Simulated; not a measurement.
## H_i (antibonding, by N) in GaN (P6_3mc), charge −1

One charge state (−1) of a hydrogen interstitial in GaN (P6_3mc), run in a cell of 72 host atoms with 1 H put in.

Main program and level: unnamed code; plane-wave PAW DFT, r2SCAN; relaxation and single points of a defect supercell at fixed charge in a uniform background.

## 1. The structure

The cell holds 73 atoms: 36 Ga, 36 N and 1 H. Cell: a = 9.693 Å, b = 9.693 Å, c = 10.523 Å, α = 90.0°, β = 90.0°, γ = 120.0°. It derives from GaN (space group P6_3mc). Nearest the centre at fractional (0.614, 0.562, 0.405): H73 at 0.00 Å, N35 at 1.04 Å, Ga58 at 1.90 Å, Ga34 at 1.90 Å, Ga33 at 1.91 Å, N67 at 2.45 Å, N43 at 2.45 Å, N60 at 2.80 Å. The cell carries charge −1.

As a file:

```xyz
73
Lattice="9.6931 0.0000 0.0000 -4.8465 8.3944 0.0000 0.0000 0.0000 10.5232" Properties=species:S:1:pos:R:3 pbc="T T T"
Ga    1.6155    0.9327    2.6261
Ga    0.0000    1.8654    5.2569
N     1.6155    0.9327    4.6086
N     0.0000    1.8654    1.9778
Ga    1.6155    0.9327    7.8877
Ga    0.0000    1.8654   10.5185
N     1.6155    0.9327    9.8702
N     0.0000    1.8654    7.2394
Ga    0.0000    3.7309    2.6261
Ga   -1.6155    4.6636    5.2569
N     0.0000    3.7309    4.6086
N    -1.6155    4.6636    1.9778
Ga    0.0000    3.7309    7.8877
Ga   -1.6155    4.6636   10.5185
N     0.0000    3.7309    9.8702
N    -1.6155    4.6636    7.2394
Ga   -1.6155    6.5290    2.6261
Ga   -3.2310    7.4617    5.2569
N    -1.6155    6.5290    4.6086
N    -3.2310    7.4617    1.9778
Ga   -1.6155    6.5290    7.8877
Ga   -3.2310    7.4617   10.5185
N    -1.6155    6.5290    9.8702
N    -3.2310    7.4617    7.2394
Ga    4.8465    0.9327    2.6261
Ga    3.2310    1.8654    5.2569
N     4.8465    0.9327    4.6086
N     3.2310    1.8654    1.9778
Ga    4.8465    0.9327    7.8877
Ga    3.2310    1.8654   10.5185
N     4.8465    0.9327    9.8702
N     3.2310    1.8654    7.2394
Ga    3.2310    3.7309    2.6261
Ga    1.6155    4.6636    5.2569
N     3.2310    3.7309    4.6086
N     1.6155    4.6636    1.9778
Ga    3.2310    3.7309    7.8877
Ga    1.6155    4.6636   10.5185
N     3.2310    3.7309    9.8702
N     1.6155    4.6636    7.2394
Ga    1.6155    6.5290    2.6261
Ga    0.0000    7.4617    5.2569
N     1.6155    6.5290    4.6086
N     0.0000    7.4617    1.9778
Ga    1.6155    6.5290    7.8877
Ga    0.0000    7.4617   10.5185
N     1.6155    6.5290    9.8702
N     0.0000    7.4617    7.2394
Ga    8.0776    0.9327    2.6261
Ga    6.4620    1.8654    5.2569
N     8.0776    0.9327    4.6086
N     6.4620    1.8654    1.9778
Ga    8.0776    0.9327    7.8877
Ga    6.4620    1.8654   10.5185
N     8.0776    0.9327    9.8702
N     6.4620    1.8654    7.2394
Ga    6.4620    3.7309    2.6261
Ga    4.8465    4.6636    5.2569
N     6.4620    3.7309    4.6086
N     4.8465    4.6636    1.9778
Ga    6.4620    3.7309    7.8877
Ga    4.8465    4.6636   10.5185
N     6.4620    3.7309    9.8702
N     4.8465    4.6636    7.2394
Ga    4.8465    6.5290    2.6261
Ga    3.2310    7.4617    5.2569
N     4.8465    6.5290    4.6086
N     3.2310    7.4617    1.9778
Ga    4.8465    6.5290    7.8877
Ga    3.2310    7.4617   10.5185
N     4.8465    6.5290    9.8702
N     3.2310    7.4617    7.2394
H     3.2310    4.7167    4.2662
```

Screening for the image-charge correction: ε∞ = (5.83, 5.83, 6.02), ε0 = (10.10, 10.10, 11.19), computed on the host (DFPT, PBEsol, on the r2SCAN cell), and a cell off the functional's own equilibrium shifts the ionic part.

The relaxed host is scaled by +1.5 % along all axes; the dielectric constants are those of the unstrained host.

The cell's shortest repeat is 9.7 Å.

## 2. Relaxation, r2SCAN

Random displacements of about 0.05 Å break the site symmetry at the start, so that the relaxation can reach a distorted minimum if there is one. Forces are taken at one point at (¼, ¼, ¼). The cell holds 1 electron more than the neutral one, with a uniform background that keeps it neutral on the whole.

qm1.relax/input.yaml reads:

```yaml
crystal:
  lattice:
    - [3.23102163, 0.0, 0.0]
    - [-1.61551082, 2.79814681, 0.0]
    - [0.0, 0.0, 5.26158909]
  atoms:
    - { symbol: Ga, position: [0.66666667, 0.33333333, 0.49910624] }
    - { symbol: Ga, position: [0.33333333, 0.66666667, 0.99910624] }
    - { symbol: "N", position: [0.66666667, 0.33333333, 0.87589376] }
    - { symbol: "N", position: [0.33333333, 0.66666667, 0.37589376] }
  supercell: [3, 3, 2]
  defects:
    - { interstitial: { symbol: H, position: [0.614274, 0.561881, 0.405413] } }
total_charge: -1
basis:
  ecutwfc: 500
  xc_grid: 2
hamiltonian:
  xc: r2scan
  pseudopotentials: { kind: paw, paw: { folder: soft_1 } }
kpoints:
  mp_grid: { grid: [1, 1, 1], shift: [0.25, 0.25, 0.25] }
scf:
  occupations: { method: fixed }
  max_iter: 60
output:
  forces: true
  charged_corrections: { epsilon: [5.83, 5.83, 6.02], static_epsilon: [10.1, 10.1, 11.19] }
relax:
  f_tol: 0.02
  max_steps: 80
  random_displacement: { amplitude: 0.05, seed: 8395 }
checkpoint:
  write: "../qm1.relax.run"
  compress: false
  write_wavefunctions: true
  write_every: 100000
```

Launch:

```bash
$ dft run input.yaml --threads 8 --pin off --max-ram 15073MiB --backend cpu --events-out ev --progress --plain --runs-dir out
```

Numbers of over 12 decimals in the logs are rounded to 6 here.

What it wrote:

```text
[... repeated set-up lines and file paths are left out, and long positions are rounded to six places ...]
Engine: dft, aarch64-unknown-linux-gnu
Pseudopotentials: kind: paw
Pseudopotential: Ga, paw, valence charge 13, recommended cutoff 500 eV (meta_gga), soft_1/Ga.paw
Pseudopotential: N, paw, valence charge 5, recommended cutoff 500 eV (meta_gga), soft_1/N.paw
Pseudopotential: H, paw, valence charge 1, recommended cutoff 500 eV (meta_gga), soft_1/H.paw
Functional definition: r2SCAN
  parameter k0 = 0.174
  parameter k1 = 0.065
  parameter a1 = 4.9479
  exchange = r2scan_x(k0 = k0, k1 = k1, a1 = a1)
  correlation = r2scan_c
Crystal: 73 atoms, lattice volume = 856.248 Å³
Basis set: ecut = 500 eV, 21801 PW (Γ), exchange–correlation on 144×144×160 points (8 copies of the dense FFT grid, shifted against one another)
Bands: 398, of which v1, the nominal top of the filled ones, is band 325 counted from 1 (324 counted from 0)
Symmetry: 1 space group operations
k-points: 1
Non-local potential: Ga, projectors of the file, l = 0: 2, l = 1: 2, l = 2: 3, l = 3: 1
Non-local potential: N, projectors of the file, l = 0: 2, l = 1: 2, l = 2: 1
Non-local potential: H, projectors of the file, l = 0: 2, l = 1: 1
PAW form: soft (Blöchl's): semilocal exchange-correlation on the pseudo side does not see the compensation charge
PAW frozen core: Ga, regenerated for the run's functional (the file was generated under x = pbe(κ = 0.804, μ = 0.219515), c = pbe(β = 0.066725))
PAW frozen core: N, regenerated for the run's functional (the file was generated under x = pbe(κ = 0.804, μ = 0.219515), c = pbe(β = 0.066725))
PAW one-centre angular grid: Ga, 590 points (default); XC on 160 Gauss nodes
PAW one-centre angular grid: N, 302 points (default); XC on 160 Gauss nodes
PAW one-centre angular grid: H, 302 points (default); XC on 160 Gauss nodes
Initial density: superposition of atomic densities (chi_scale 0.1, normalization cell, long waves kept (reshape's long-wave potential 0.06 eV rms))
Initial wavefunctions: pseudopotential atomic-orbital guess
Functional: x = r2scan, c = r2scan; τ floored in thin density (d = 2e-4 eV/Å³)
SCF iter   1: F=—  HF=-150363.370880 eV  |F-HF|=—  |Δ(HF+E_count)|=         —  Δρ=1.06e-1  dr2=8.12e1  dr2_τ=9.40e0  ethr=3.10e-3  ⟨swp⟩=4.0  Hψ=1035  notcnv=0  defer=68
preconditioner: auto → Resta (q_TF=auto, 2.606 Å⁻¹)  ε∞=4.4  [insulator: Δε(μ)=0.796 eV  Ē_g=17.495 eV  n_scr=242 (ndim 8)  ℏωp=32.4 eV  f_vac=0.000  ε∞_Penn≈4.4]
SCF iter   2: F=—  HF=-150347.413854 eV  |F-HF|=—  |Δ(HF+E_count)|=    1.60e1  Δρ=4.83e-2  dr2=1.09e1  dr2_τ=1.30e0  ethr=3.10e-3  ⟨swp⟩=3.0  Hψ=766  notcnv=0  defer=71
SCF iter   3: F=—  HF=-150348.809051 eV  |F-HF|=—  |Δ(HF+E_count)|=    1.40e0  Δρ=1.72e-2  dr2=1.90e0  dr2_τ=1.34e-1  ethr=1.68e-3  ⟨swp⟩=2.0  Hψ=442  notcnv=0  defer=70
SCF iter   4: F=—  HF=-150348.745561 eV  |F-HF|=—  |Δ(HF+E_count)|=   6.35e-2  Δρ=3.26e-3  dr2=7.94e-2  dr2_τ=6.44e-3  ethr=2.93e-4  ⟨swp⟩=2.0  Hψ=438  notcnv=0  defer=71
SCF iter   5: F=—  HF=-150348.775890 eV  |F-HF|=—  |Δ(HF+E_count)|=   3.03e-2  Δρ=2.33e-3  dr2=3.05e-2  dr2_τ=1.84e-3  ethr=1.22e-5  ⟨swp⟩=3.0  Hψ=768  notcnv=0  defer=71
SCF iter   6: F=—  HF=-150348.766360 eV  |F-HF|=—  |Δ(HF+E_count)|=   9.53e-3  Δρ=3.57e-4  dr2=1.25e-3  dr2_τ=7.90e-5  ethr=4.69e-6  ⟨swp⟩=3.0  Hψ=768  notcnv=0  defer=71
SCF iter   7: F=—  HF=-150348.766965 eV  |F-HF|=—  |Δ(HF+E_count)|=   6.05e-4  Δρ=1.54e-4  dr2=1.91e-4  dr2_τ=2.97e-5  ethr=1.93e-7  ⟨swp⟩=3.0  Hψ=724  notcnv=0  defer=71
SCF iter   8: F=—  HF=-150348.766990 eV  |F-HF|=—  |Δ(HF+E_count)|=   2.54e-5  Δρ=5.65e-5  dr2=2.50e-5  dr2_τ=1.05e-6  ethr=2.94e-8  ⟨swp⟩=3.0  Hψ=656  notcnv=0  defer=71
SCF iter   9: F=-150348.767001 eV  HF=-150348.767004 eV  |F-HF|=3.02e-6  |Δ(HF+E_count)|=   1.36e-5  Δρ=2.23e-5  dr2=4.95e-6  dr2_τ=4.62e-7  ethr=1.54e-9  ⟨swp⟩=4.0  Hψ=1213  notcnv=0
SCF 1 converged in 9 iterations: F = -150348.767001 eV  dr2 = 4.95e-6
  greatest PAW one-centre occupation: 0.995 electrons in one spin orbital (limit 2), on the Ga atom at site 33 (counted from 0), in its partial waves of l = 2
relax step   1: F+E_penalty+E_count = -150348.76700085 eV  Δ(F+E_penalty+E_count) = +0.000e0 eV  max|allowed force component| = 3.643e0 eV/Å  Δτ_max = 0.0000 Å  (9 SCF iters, dr2 threshold 1.00e-5 eV, accepted)
[... the SCF cycles and remarks between the steps are left out from here to the last step ...]
relax step   2: F+E_penalty+E_count = -150350.53238169 eV  Δ(F+E_penalty+E_count) = -1.765e0 eV  max|allowed force component| = 1.362e0 eV/Å  Δτ_max = 0.1250 Å  (6 SCF iters, dr2 threshold 1.00e-4 eV, accepted)
relax step   3: F+E_penalty+E_count = -150351.06761208 eV  Δ(F+E_penalty+E_count) = -5.352e-1 eV  max|allowed force component| = 2.777e-1 eV/Å  Δτ_max = 0.1258 Å  (6 SCF iters, dr2 threshold 1.00e-4 eV, accepted)
relax step   4: F+E_penalty+E_count = -150351.10218629 eV  Δ(F+E_penalty+E_count) = -3.457e-2 eV  max|allowed force component| = 3.005e-1 eV/Å  Δτ_max = 0.1045 Å  (7 SCF iters, dr2 threshold 4.82e-6 eV, accepted)
relax step   5: F+E_penalty+E_count = -150351.21368614 eV  Δ(F+E_penalty+E_count) = -1.115e-1 eV  max|allowed force component| = 1.044e0 eV/Å  Δτ_max = 0.1954 Å  (7 SCF iters, dr2 threshold 5.65e-6 eV, accepted)
relax step   6: F+E_penalty+E_count = -150351.44904990 eV  Δ(F+E_penalty+E_count) = -2.354e-1 eV  max|allowed force component| = 1.416e0 eV/Å  Δτ_max = 0.1957 Å  (6 SCF iters, dr2 threshold 1.00e-4 eV, accepted)
relax step   7: F+E_penalty+E_count = -150351.76583776 eV  Δ(F+E_penalty+E_count) = -3.168e-1 eV  max|allowed force component| = 1.560e0 eV/Å  Δτ_max = 0.1917 Å  (6 SCF iters, dr2 threshold 1.00e-4 eV, accepted)
relax step   8: F+E_penalty+E_count = -150351.87626001 eV  Δ(F+E_penalty+E_count) = -1.104e-1 eV  max|allowed force component| = 9.209e-1 eV/Å  Δτ_max = 0.1945 Å  (5 SCF iters, dr2 threshold 1.00e-4 eV, accepted)
relax step   9: F+E_penalty+E_count = -150351.93835951 eV  Δ(F+E_penalty+E_count) = -6.210e-2 eV  max|allowed force component| = 5.062e-1 eV/Å  Δτ_max = 0.0777 Å  (5 SCF iters, dr2 threshold 1.00e-4 eV, accepted)
relax step  10: F+E_penalty+E_count = -150351.87593817 eV  Δ(F+E_penalty+E_count) = +6.242e-2 eV  max|allowed force component| = 3.440e-1 eV/Å  Δτ_max = 0.1020 Å  (6 SCF iters, dr2 threshold 7.74e-5 eV, rejected (line search))
relax step  11: F+E_penalty+E_count = -150351.94767263 eV  Δ(F+E_penalty+E_count) = -9.313e-3 eV  max|allowed force component| = 1.080e-1 eV/Å  Δτ_max = 0.0461 Å  (8 SCF iters, accepted)
relax step  12: F+E_penalty+E_count = -150351.94243450 eV  Δ(F+E_penalty+E_count) = +5.238e-3 eV  max|allowed force component| = 1.999e-1 eV/Å  Δτ_max = 0.0377 Å  (7 SCF iters, dr2 threshold 7.29e-7 eV, rejected (line search))
relax step  13: F+E_penalty+E_count = -150351.95013363 eV  Δ(F+E_penalty+E_count) = -2.461e-3 eV  max|allowed force component| = 2.792e-2 eV/Å  Δτ_max = 0.0154 Å  (8 SCF iters, accepted)
SCF iter   1: F=—  HF=-150351.949670 eV  |F-HF|=—  |Δ(HF+E_count)|=         —  Δρ=1.41e-4  dr2=8.31e-5  dr2_τ=1.22e-4  ethr=9.77e-8  ⟨swp⟩=4.0  Hψ=899  notcnv=0  defer=71
SCF iter   2: F=—  HF=-150351.950234 eV  |F-HF|=—  |Δ(HF+E_count)|=   5.64e-4  Δρ=7.11e-5  dr2=1.45e-5  dr2_τ=4.69e-7  ethr=1.28e-8  ⟨swp⟩=2.0  Hψ=759  notcnv=0  defer=67
SCF iter   3: F=—  HF=-150351.950235 eV  |F-HF|=—  |Δ(HF+E_count)|=   1.39e-6  Δρ=1.59e-5  dr2=1.66e-6  dr2_τ=1.89e-7  ethr=2.23e-9  ⟨swp⟩=2.0  Hψ=656  notcnv=0  defer=67
SCF iter   4: F=—  HF=-150351.950236 eV  |F-HF|=—  |Δ(HF+E_count)|=   4.70e-7  Δρ=5.72e-6  dr2=2.44e-7  dr2_τ=3.45e-8  ethr=2.56e-10  ⟨swp⟩=3.0  Hψ=657  notcnv=0  defer=67
SCF iter   5: F=-150351.950236 eV  HF=-150351.950236 eV  |F-HF|=6.46e-9  |Δ(HF+E_count)|=   3.86e-8  Δρ=2.06e-6  dr2=3.32e-8  dr2_τ=2.09e-9  ethr=1.54e-11  ⟨swp⟩=4.0  Hψ=1377  notcnv=0
SCF 14 converged in 5 iterations: F = -150351.950236 eV  dr2 = 3.32e-8
relax step  14: F+E_penalty+E_count = -150351.95023582 eV  Δ(F+E_penalty+E_count) = -1.022e-4 eV  max|allowed force component| = 1.808e-2 eV/Å  Δτ_max = 0.0023 Å  (5 SCF iters, accepted)
NSCF: frozen V_eff on 1 k-points
the band table was solved once a step of the walk had ended and its energy, with any forces and stress, was formed, with the checks that follow a solve (1495 applications of the Hamiltonian). They found nothing against the state; [...]
iter 1 solved again at ethr=5.11e-12 eV; its pass at ethr=3.10e-3 eV (dr2=3.32e-8 eV) is discarded
SCF iter   1: F=—  HF=-150351.950236 eV  |F-HF|=—  |Δ(HF+E_count)|=         —  Δρ=2.06e-6  dr2=3.32e-8  dr2_τ=2.09e-9  ethr=5.11e-12  ⟨swp⟩=2.0  Hψ=1430  notcnv=0
SCF iter   2: F=-150351.950236 eV  HF=-150351.950236 eV  |F-HF|=1.63e-9  |Δ(HF+E_count)|=  7.57e-10  Δρ=1.18e-6  dr2=1.16e-8  dr2_τ=3.44e-10  ethr=5.11e-12  ⟨swp⟩=3.0  Hψ=1052  notcnv=0
SCF 15 converged in 2 iterations: F = -150351.950236 eV  dr2 = 1.16e-8
NSCF: frozen V_eff on 1 k-points
the band table was solved once a step of the walk had ended and its energy, with any forces and stress, was formed, with the checks that follow a solve (1114 applications of the Hamiltonian). They found nothing against the state; [...]
SCF converged after 2 iterations
Free energy (F): -150351.950236 eV
Harris-Foulkes:  -150351.950236 eV  (|F-HF|=1.63e-9)
Internal energy: -150351.950236 eV  (E = F + TS)
E sigma→0 (E₀):  -150351.950236 eV
Fermi energy:    11.109398 eV
--- Per-component energies (eV) ---
  E_band       = -908.873582
  E_kinetic    = 8630.935637
  E_local      = -52206.696853  (includes V_loc(G=0)·N_el)
  E_nonlocal   = -1915.862355
  E_hartree    = 32803.117667
  E_xc         = -4171.539913
  E_vxc        = -5043.025130  (∫ρ·V_xc dr)
  E_paw        = -77078.674300  (= ΣΔE_a)
  E_vpaw       = -16256.317104  (= ΣTr[D̂ρ^β])
  E_aug_tail   = 0.000480  (compensation charges beyond the density's cutoff)
  E_vtau       = 275.856577  (kinetic-family band-sum trace: ∫τ·v_τ [+ j·A + Jᵃ·Aᵃ] dr)
  E_ewald      = -56388.655914
  E_core_change = -24.574685  (= ΣΔE_core)
  E_smearing   = -0.000000  (= −TS)
  E_closure    = 0.000000  (closes the sum)
  E_deformation_potential = -17.339151  (in the stress; not in F)
  Σ components = -150351.950236   (vs F -150351.950236, Δ=0.00e0)
--- Forces (eV/Å), atoms counted from 1 ---
  atom   1  Ga    -0.00086392    -0.00071344    -0.00428936
  atom   2  Ga    -0.00307680    -0.00004342    -0.00035454
  [... 30 atoms left out ...]
  atom  33  Ga     0.00046694     0.00012502     0.00280122
  atom  34  Ga     0.00112754     0.00135414    -0.00024937
  atom  35  N      0.00061813     0.00829239    -0.00160944
  atom  36  N     -0.00156777    -0.00136577    -0.00377390
  [... 6 atoms left out ...]
  atom  43  N     -0.00272273     0.00180538     0.00096230
  [... 14 atoms left out ...]
  atom  58  Ga    -0.00642283    -0.01825456     0.00390824
  [... 1 atom left out ...]
  atom  60  N      0.00034822    -0.00028785    -0.00206691
  [... 5 atoms left out ...]
  atom  66  Ga     0.00258461    -0.00220516     0.00090648
  atom  67  N      0.00071853     0.01016771    -0.00307016
  [... 5 atoms left out ...]
  atom  73  H     -0.00159670    -0.00574867     0.00174357
  max |Σ_I F_I| component: 4.39e-3 eV/Å
--- Charged-cell corrections in eV (Makov–Payne, q = -1.000 e, ε = [10.100, 10.100, 11.190]) ---
  F (periodic)     = -150351.950236  (uncorrected; the corrections below are reported, never added to it)
  E_corr1          = +0.206775  (monopole, q²α_M/2ε̄L, of the cell on which ε is isotropic)
  F Makov-Payne    = -150351.743460  (F + E_corr1; no measured alignment; for a localised charge, not one spread in a band: unchecked)
  no potential alignment in this run, which stands beside a crystal: run the host's input off dft write-host-input, and read the two finished runs by dft place-levels (neither reads a slab, a wire or a sheet, whose cell leaves a vacuum)
--- Band table (eV) ---
  k-point 0: bands = ["-8.1705", "-7.4277", "-7.2798", "-7.2126", [... 390 left out ...] "17.7805", "17.9134", "18.0043", "18.1322"]
--- Relaxed structure (14 steps of the walk, 12 accepted, 0 SCFs on fresh bases) ---
  F+E_penalty+E_count = -150351.95023582 eV   max|allowed force component| = 1.808e-2 eV/Å
  atoms:
    - { symbol: Ga, position: [0.222402, 0.109392, 0.253455] }
    - { symbol: Ga, position: [0.112470, 0.218807, 0.499541] }
    [... 30 atoms left out ...]
    - { symbol: Ga, position: [0.555444, 0.443896, 0.233973] }
    - { symbol: Ga, position: [0.441372, 0.552972, 0.500030] }
    - { symbol: N, position: [0.601489, 0.538369, 0.399968] }
    - { symbol: N, position: [0.440237, 0.555374, 0.181467] }
    [... 6 atoms left out ...]
    - { symbol: N, position: [0.552647, 0.782395, 0.440292] }
    [... 14 atoms left out ...]
    - { symbol: Ga, position: [0.773794, 0.549197, 0.500358] }
    [... 1 atom left out ...]
    - { symbol: N, position: [0.782128, 0.555499, 0.181728] }
    [... 5 atoms left out ...]
    - { symbol: Ga, position: [0.778154, 0.889021, 0.499854] }
    - { symbol: N, position: [0.895797, 0.781017, 0.441173] }
    [... 5 atoms left out ...]
    - { symbol: H, position: [0.657135, 0.651452, 0.363045] }
```

It took 4.1 min on 8 threads of Arm Neoverse V1, shared host; peak memory 2.9 GiB.

The steps of the relaxation:

```
step  energy less that of the first step (eV)  largest force component (eV/Å)
   1                                   0.0000                          3.6429
   2                                  -1.7654                          1.3624
   3                                  -2.3006                          0.2777
   4                                  -2.3352                          0.3005
   5                                  -2.4467                          1.0435
   6                                  -2.6820                          1.4157
   7                                  -2.9988                          1.5597
   8                                  -3.1093                          0.9209
   9                                  -3.1714                          0.5062
  10                                  -3.1089                          0.3440
  11                                  -3.1807                          0.1080
  12                                  -3.1754                          0.1999
  13                                  -3.1831                          0.0279
  14                                  -3.1832                          0.0181
```

Relaxation steps 10, 12 were tried and not accepted.

The atoms that moved most (Å, from the sites as typed, ahead of the random displacement, the mean shift of all atoms taken out):

```
atom      dx      dy      dz  length
 N35  -0.009   0.790  -0.394   0.883
 H73  -0.018   0.754  -0.441   0.873
 N32   0.003  -0.121   0.180   0.217
Ga26   0.015   0.137   0.097   0.169
Ga33   0.002  -0.003  -0.159   0.159
Ga37   0.003  -0.084  -0.028   0.089
Ga29   0.011  -0.058   0.051   0.078
 Ga5  -0.006  -0.056   0.049   0.075
```

The largest force component ends at 0.0181 eV/Å, within the tolerance of 0.02 eV/Å. The energy fell by 3.18 eV, counted from the randomly displaced start.

Neighbours of H73 at the end:

```
atom  distance (Å)
 N35         1.026
 N43         2.141
 N67         2.168
Ga33         2.209
Ga41         2.271
Ga65         2.297
Ga34         2.317
Ga58         2.339
```

[end of part 1 of 2]

[Logs are printed without paths, hosts, clocks, repeated set-up lines and the standing remarks that a program may print on its own settings, such as how far it seeks lower states.]

[Hosts, paths, dates, database ids (printed as entryN), source tags and the programs' standing remarks are cut or masked in the printed files.]

[A defect's name tells the site on which it was built; relaxed atoms can leave that site.]

[For some hosts the program warned that the k-mesh of the response run may be too coarse for force constants and the static dielectric constant; such warnings are not shown here.]
